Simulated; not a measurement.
# C_Si (site 1) in SiC (P6_3mc), charge 0, part 2 of 2

Aim: the structure, spin and electronic states of C_Si (site 1) in SiC (P6_3mc) with charge 0. The model is a cell of 108 host atoms with 1 Si taken out and 1 C put in.

Plane-wave PAW DFT, r2SCAN; relaxation and single points of a defect supercell.

So far. Step 2 (Geometry, r2SCAN): Among the atoms that came to bonding distance: C59–C101 1.69 Å (from 1.89); C71–C101 1.69 Å (from 1.89); C104–C101 1.69 Å (from 1.89).

## 3. Single point

Level of this step: plane-wave PAW DFT, r2SCAN; single point of a neutral defect supercell on the structure relaxed with r2SCAN; PAW set soft_1.

Defect states can disperse in a cell of this size, so the energy is taken again at a 2×2×2 shifted mesh, on the relaxed structure. This run also reports how far each state near the gap is spread.

The sampling is now a 2×2×2 shifted mesh.

q0.point/input.yaml

```yaml
crystal:
  checkpoint: "../q0.relax.run"
  host: checkpoint
basis:
  ecutwfc: 500
  xc_grid: 2
hamiltonian:
  xc: r2scan
  pseudopotentials: { kind: paw, paw: { folder: soft_1 } }
kpoints:
  mp_grid: { grid: [2, 2, 2], shift: [0.5, 0.5, 0.5] }
scf:
  occupations: { method: fermi_dirac, width: 0.01 }
  max_iter: 60
output:
  forces: true
  eigenvalues: true
  charged_corrections:
    epsilon: [7.09, 7.09, 7.35]
    static_epsilon: [10.43, 10.43, 10.95]
    defect_position: [0.666667, 0.666667, 0.499722]
  eigenstates: { localisation: true }
  populations: true
  band_densities: [{ bands: [v1, v1] }, { bands: [c1, c1] }]
  write_density: true
  write_potential: true
  volumetric_format: npy
  elf: true
checkpoint:
  read: "../q0.relax.run"
  write: "../q0.point.run"
  compress: false
  write_wavefunctions: false
  write_every: 100000
```

Run with:

```
dft run input.yaml --threads 4 --pin off --max-ram 15073MiB --backend cpu --events-out ev --progress --plain --runs-dir out
```

Numbers of over 12 decimals in the logs are rounded to 6 here.

Log:

```text
[...]
crystal.checkpoint: the structure is that of <dir>, a `relax` run, at its step 6: its result, under r2scan at a charge of 0 e; 108 atoms read, 0 with a starting moment; crystal.structure_sha256 for this input is
[...]
Crystal: 108 atoms, lattice volume = 1116.095 Å³
Basis set: ecut = 500 eV, 28399 PW (Γ), exchange–correlation on 144×144×240 points (8 copies of the dense FFT grid, shifted against one another)
Bands: 324, of which v1, the nominal top of the filled ones, is band 216 counted from 1 (215 counted from 0)
Symmetry: 1 space group operations
[...]
k-points: 4 of 8 (time reversal used)
[...]
SCF iter   6: F=-47740.510638 eV  HF=-47740.510638 eV  |F-HF|=9.23e-9  |Δ(HF+E_count)|=   2.75e-7  Δρ=2.82e-6  dr2=7.30e-8  dr2_τ=4.97e-9  ethr=2.31e-11  ⟨swp⟩=12.0  Hψ=9900  notcnv=0
SCF 1 converged in 6 iterations: F = -47740.510638 eV  dr2 = 7.30e-8
[...]
SCF converged after 6 iterations
Free energy (F): -47740.510638 eV
[...]
Internal energy: -47740.510638 eV  (E = F + TS)
E sigma→0 (E₀):  -47740.510638 eV
Fermi energy:    10.650565 eV
[...]
--- Forces (eV/Å), atoms counted from 1 ---
  atom   1  Si     0.04202904    -0.02207222     0.03240439
  atom   2  Si    -0.03622215     0.02245534     0.02955611
  [... 26 atoms left out ...]
  atom  29  Si     0.04511236    -0.01621649     0.02590877
  [... 20 atoms left out ...]
  atom  50  Si    -0.04732044     0.00885329     0.04107402
  [... 8 atoms left out ...]
  atom  59  C     -0.09853360    -0.04751034    -0.03949241
  [... 2 atoms left out ...]
  atom  62  Si    -0.04361869     0.02668813     0.03469517
  [... 8 atoms left out ...]
  atom  71  C     -0.00974244     0.00451679    -0.01891769
  [... 26 atoms left out ...]
  atom  98  Si    -0.02908420     0.04021222     0.03828962
  atom  99  Si     0.03831147    -0.02221186     0.03642439
  [... 1 atom left out ...]
  atom 101  C      0.04608463    -0.02717308     0.03148929
  [... 2 atoms left out ...]
  atom 104  C      0.05251246    -0.03454617    -0.01286774
  [... 2 atoms left out ...]
  atom 107  C     -0.00851348     0.10273228    -0.03535132
  [... 1 atom left out ...]
  max |Σ_I F_I| component: 5.70e-2 eV/Å
--- Band table (eV) ---
[...]
[... further k-points left out ...]
--- Löwdin populations: 108 sites ---
  site symbol       q [e]
     0     Si      2.9338
     1     Si      2.9299
  [... 26 atoms left out ...]
    28     Si      2.9723
  [... 20 atoms left out ...]
    49     Si      2.9547
  [... 8 atoms left out ...]
    58      C      4.6971
  [... 2 atoms left out ...]
    61     Si      2.9551
  [... 8 atoms left out ...]
    70      C      4.6970
  [... 26 atoms left out ...]
    97     Si      2.9546
    98     Si      2.9707
  [... 1 atom left out ...]
   100      C      3.8956
  [... 2 atoms left out ...]
   103      C      4.7138
  [... 2 atoms left out ...]
   106      C      4.6971
  [... 1 atom left out ...]
  spilling = 0.010001 (of n_electrons = 432.000000)
--- Band densities, each state counted as filled ---
  window                                       electrons  max residual (eV)  cut levels
  bands: [v1, v1]                               2.000000             3.3e-9           0
  bands: [c1, c1]                               2.000000             2.7e-4           0
```

It took 3.2 min on 4 threads of Arm Neoverse V2, shared host; peak memory 7.9 GiB; 13 min of CPU time.

In the SCF lines HF is the Harris–Foulkes energy and dr2 the Hartree energy of the density residual, in eV; the loop may stop once dr2 is under the threshold and the program's other checks hold. Hψ counts applications of the Hamiltonian.

Under r2SCAN at a 2×2×2 shifted mesh the largest force component on this structure is 0.10 eV/Å, so it isn't at rest in these settings.

From eigenstates.tsv, first k-point; energies on the run's zero. The participation number counts the atoms that a state is spread over, of 108; bands count from 0.

```csv
spin,band,energy (eV),occupation,participation,largest share on,share
both,210,8.602,2.00,76.1,C10,0.03
both,211,8.749,2.00,71.9,C7,0.03
both,212,8.858,2.00,75.2,C31,0.02
both,213,8.871,2.00,70.9,C105,0.03
both,214,8.964,2.00,78.8,C107,0.03
both,215,9.092,2.00,82.0,C107,0.02
both,216,12.178,0.00,99.9,Si28,0.02
both,217,12.197,0.00,100.3,Si4,0.02
both,218,12.435,0.00,95.9,Si40,0.02
both,219,12.483,0.00,92.4,Si75,0.02
both,220,12.745,0.00,104.8,Si64,0.01
```

Under r2SCAN at the first k-point of a 2×2×2 shifted mesh, the highest filled state is spread over 82 of 108 atoms, and the lowest empty one, 3.09 eV above it, is spread over 100 of 108 atoms.

Valence electrons by atom (Löwdin), nearest atoms first, with the excess over far atoms of the same element, which can also hold differences between inequivalent host sites (the log counts sites from 0):

| atom | distance from the centre (Å) | electrons | excess |
| --- | --- | --- | --- |
| C101 | 0.01 | 3.896 | -1.080 |
| C107 | 1.69 | 4.697 | -0.278 |
| C104 | 1.69 | 4.714 | -0.262 |
| C59 | 1.69 | 4.697 | -0.278 |
| C71 | 1.70 | 4.697 | -0.278 |
| Si98 | 3.02 | 2.955 | 0.010 |
| Si50 | 3.03 | 2.955 | 0.010 |
| Si99 | 3.03 | 2.971 | 0.026 |

Smooth density of the highest filled band in the ac plane at fractional y = 0.667, through the centre, with atoms of Si and C within 0.45 Å of it.

Ten steps, logarithmic in the rise over the least value, from '_' (0.00 × 1e-2 Å⁻³) to '@' (1.55 × 1e-2 Å⁻³), each cell a mean:
```
==------------======::----------==++==::----------==
##**==..__::==**####++--..__::++##%%##==::__..--**##
@@%%**--..--++##@@%%##++--..==**%%@@%%**==::::++##%%
%%%%**==::--++##%%%%##**--::==**##%%%%##++::--++**%%
++==--::::::--==++++==--::::::--==++++--::::::--====
____::==++==::______..--++++==::______..==++++--..__
__..--**##**==::____..==**##**==..____::++####**--__
____::++****++::..____--**##**==::____..==**##**==..
______::----::..______..--==--::______..::--==--..__
__..--==--::..______::==++++==::..__::--++++--::____
..==++****++--::..::++######**------==++####**==--..
::==********++==----**##%%%%##**####**########**++--
++==------------========++====--++####++====++==--==
%%##++::....==**##%%**==....--++%%%%%%**==....--++##
@@%%##==::==**%%@@@@%%**----++%%@@@@@@%%**----++%%@@
@@%%##++--++##%%@@%%%%**==--++####%%####**==--**%%@@
++++==--::::==++++++==--::::::--------==--::::--==++
____::==++==--..______::==++==::______..--++++--..__
__..==**##**==..____::++####**--____..==**####++::__
__::++**##**--____..--++####++::____::==**##**==..__
__..::====--..______..--====::________::--==--::____
______..------..______..::----::..______..------::..
....::==++**++--....::--==++++++--....::--++**++==::
::--++++****++==::::==++******++--::--==++******++--
```
Columns run along a (9.2 Å), rows up along c (15.1 Å). Atoms in or near the plane, at fractional coordinates: Si at (0.99, 0.50), Si at (0.00, 0.00), C at (0.00, 0.87), C at (0.00, 0.37), Si at (0.34, 0.50), Si at (0.33, 0.00), C at (0.33, 0.87), C at (0.33, 0.37), C at (0.67, 0.50), Si at (0.67, 0.00), C at (0.67, 0.87), C at (0.67, 0.39).

Smooth density of the lowest empty band in the ac plane at fractional y = 0.667, through the centre, with atoms of Si and C within 0.45 Å of it.

Ten steps, logarithmic in the rise over the least value, from '_' (0.08 × 1e-3 Å⁻³) to '@' (9.44 × 1e-3 Å⁻³), each cell a mean:
```
==++************++==**##########**++++++++++******++
**++++++++**********************######**++++++******
##++==----====++####++==::::::==##%%%%++==------==**
##**======++++**##**====++++++++%%@@%%++====++++++##
======******++++==--==**##%%##**++**++++++**##**++++
__..--++++++==--..__--**######++--..__::==****++==::
----::--==++====--::--++****++++====----==****++==--
######**--++************++==**##########**====++**##
%%%%%%##++++############++++##%%%%%%%%%%##++==**%%%%
%%%%##**====**######**++----++########**++----++##%%
%%##++--::--==++******++====----==++++==--++++==++##
++++**********======++++++++----++**%%##++****++====
++**##########++--++++++==----++##%%%%##++++++++++++
##******++++++====****++========**##**++==--==++**##
%%**++==----==++****++==------++######++::..::==**##
%%##++==++====++##**++++++====++##%%##++++**++++**%%
++++++######++----==++++******==------++##%%##**++++
..--++**####++::__..--==++++++--::..--++######**--__
====++++++++==------==++**++==----====++**##**++----
##%%##**==**##########**++++**%%%%%%%%%%##++++**####
@@@@%%##**##%%%%%%%%##**==++%%@@@@@@@@@@%%++++##%%%%
%%%%%%**==++##%%%%%%##**====##%%@@@@@@%%**----**##%%
####++--::==**######++++==--==**%%%%%%**======++**##
====++++++++++++++==++****####**++++====++********++
```
Columns run along a (9.2 Å), rows up along c (15.1 Å). Atoms in or near the plane, at fractional coordinates: Si at (0.99, 0.50), Si at (0.00, 0.00), C at (0.00, 0.87), C at (0.00, 0.37), Si at (0.34, 0.50), Si at (0.33, 0.00), C at (0.33, 0.87), C at (0.33, 0.37), C at (0.67, 0.50), Si at (0.67, 0.00), C at (0.67, 0.87), C at (0.67, 0.39).

Electrostatic potential energy in the ac plane at fractional y = 0.667, through the centre, with atoms of Si and C within 0.45 Å of it. With pseudopotentials it is smooth inside the atoms' cores, unlike the true potential.

Ten even steps from '0' (-32 eV) to '9' (13 eV), each cell a mean:
```
32689973223799852324899842
67999998668999987668999986
02799984004899972016999961
14776785225877784237877862
99987789999877899999877899
99999999999999999999999999
99988899999988899999988999
99876789999876789999867899
99887789999877789999877899
99999999999999999999999999
57899987557898898789988875
42589862342688871016888723
32699973222799983137999732
67999997668999996468999986
02899983004888870006988850
24876785226876786458866862
99987789999877899999877899
99999999999999999999999999
99988899999988899999988999
99876789999876789999867899
99887889999877899999877899
99999999999999999999999999
56899987557899986557999975
42589862442689842523799733
```
Columns run along a (9.2 Å; values clipped at the 3rd and 97th percentile), rows up along c (15.1 Å). Atoms in or near the plane, at fractional coordinates: Si at (0.99, 0.50), Si at (0.00, 0.00), C at (0.00, 0.87), C at (0.00, 0.37), Si at (0.34, 0.50), Si at (0.33, 0.00), C at (0.33, 0.87), C at (0.33, 0.37), C at (0.67, 0.50), Si at (0.67, 0.00), C at (0.67, 0.87), C at (0.67, 0.39).

## 4. Outcome

```yaml
charge: 0
total_moment: none, the run has no spin polarisation
energy_gained_in_the_first_finished_relaxation_of_this_state_as_set_up: 4.55 eV, from the randomly displaced start
largest_displacement_from_the_ideal_sites: 0.20 Å
neighbours_of_c101: C 1.69, C 1.69, C 1.69, C 1.69, Si 3.03, Si 3.03, Si 3.03, Si 3.03, Si 3.03, Si 3.03, Si 3.04, Si 3.04, Si 3.04, Si 3.04 Å
move_of_c101_off_its_site: 0.01 Å
highest_filled_state_at_the_first_k_point: spread over 82 of 108 atoms
lowest_empty_state_at_the_first_k_point: 3.09 eV above it, spread over 100 of 108 atoms
```

What this shows: At charge 0 the cell relaxes by 4.55 eV from its start (a figure that depends in part on that start) in its first finished relaxation; after the last one (r2SCAN) atoms stand up to 0.20 Å from the ideal sites; at the first k-point the highest filled state is spread over 82 of 108 atoms and the lowest empty one lies 3.09 eV above it. place-levels (r2SCAN) holds charge 0 at 0 μB, and puts (+1/0) at 0.00 eV (with band filling) and (0/−1) at 2.40 eV (with band filling) above the valence top, with a gap of 2.37 eV. The energy fell by 4.548 eV from the randomly displaced start; against the sites as typed, C104 ends farthest off, by 0.20 Å, once the mean shift is taken out. What this leaves open: r2SCAN makes the gap too small and tends to spread out bound carriers; force components of up to 0.10 eV/Å remain in a run at the final settings.

[Logs are printed without paths, hosts, clocks, repeated set-up lines and the standing remarks that a program may print on its own settings, such as how far it seeks lower states.]

[Hosts, paths, dates, database ids (printed as entryN), source tags and the programs' standing remarks are cut or masked in the printed files.]

[A defect's name tells the site on which it was built; relaxed atoms can leave that site.]

[For some hosts the program warned that the k-mesh of the response run may be too coarse for force constants and the static dielectric constant; such warnings are not shown here.]
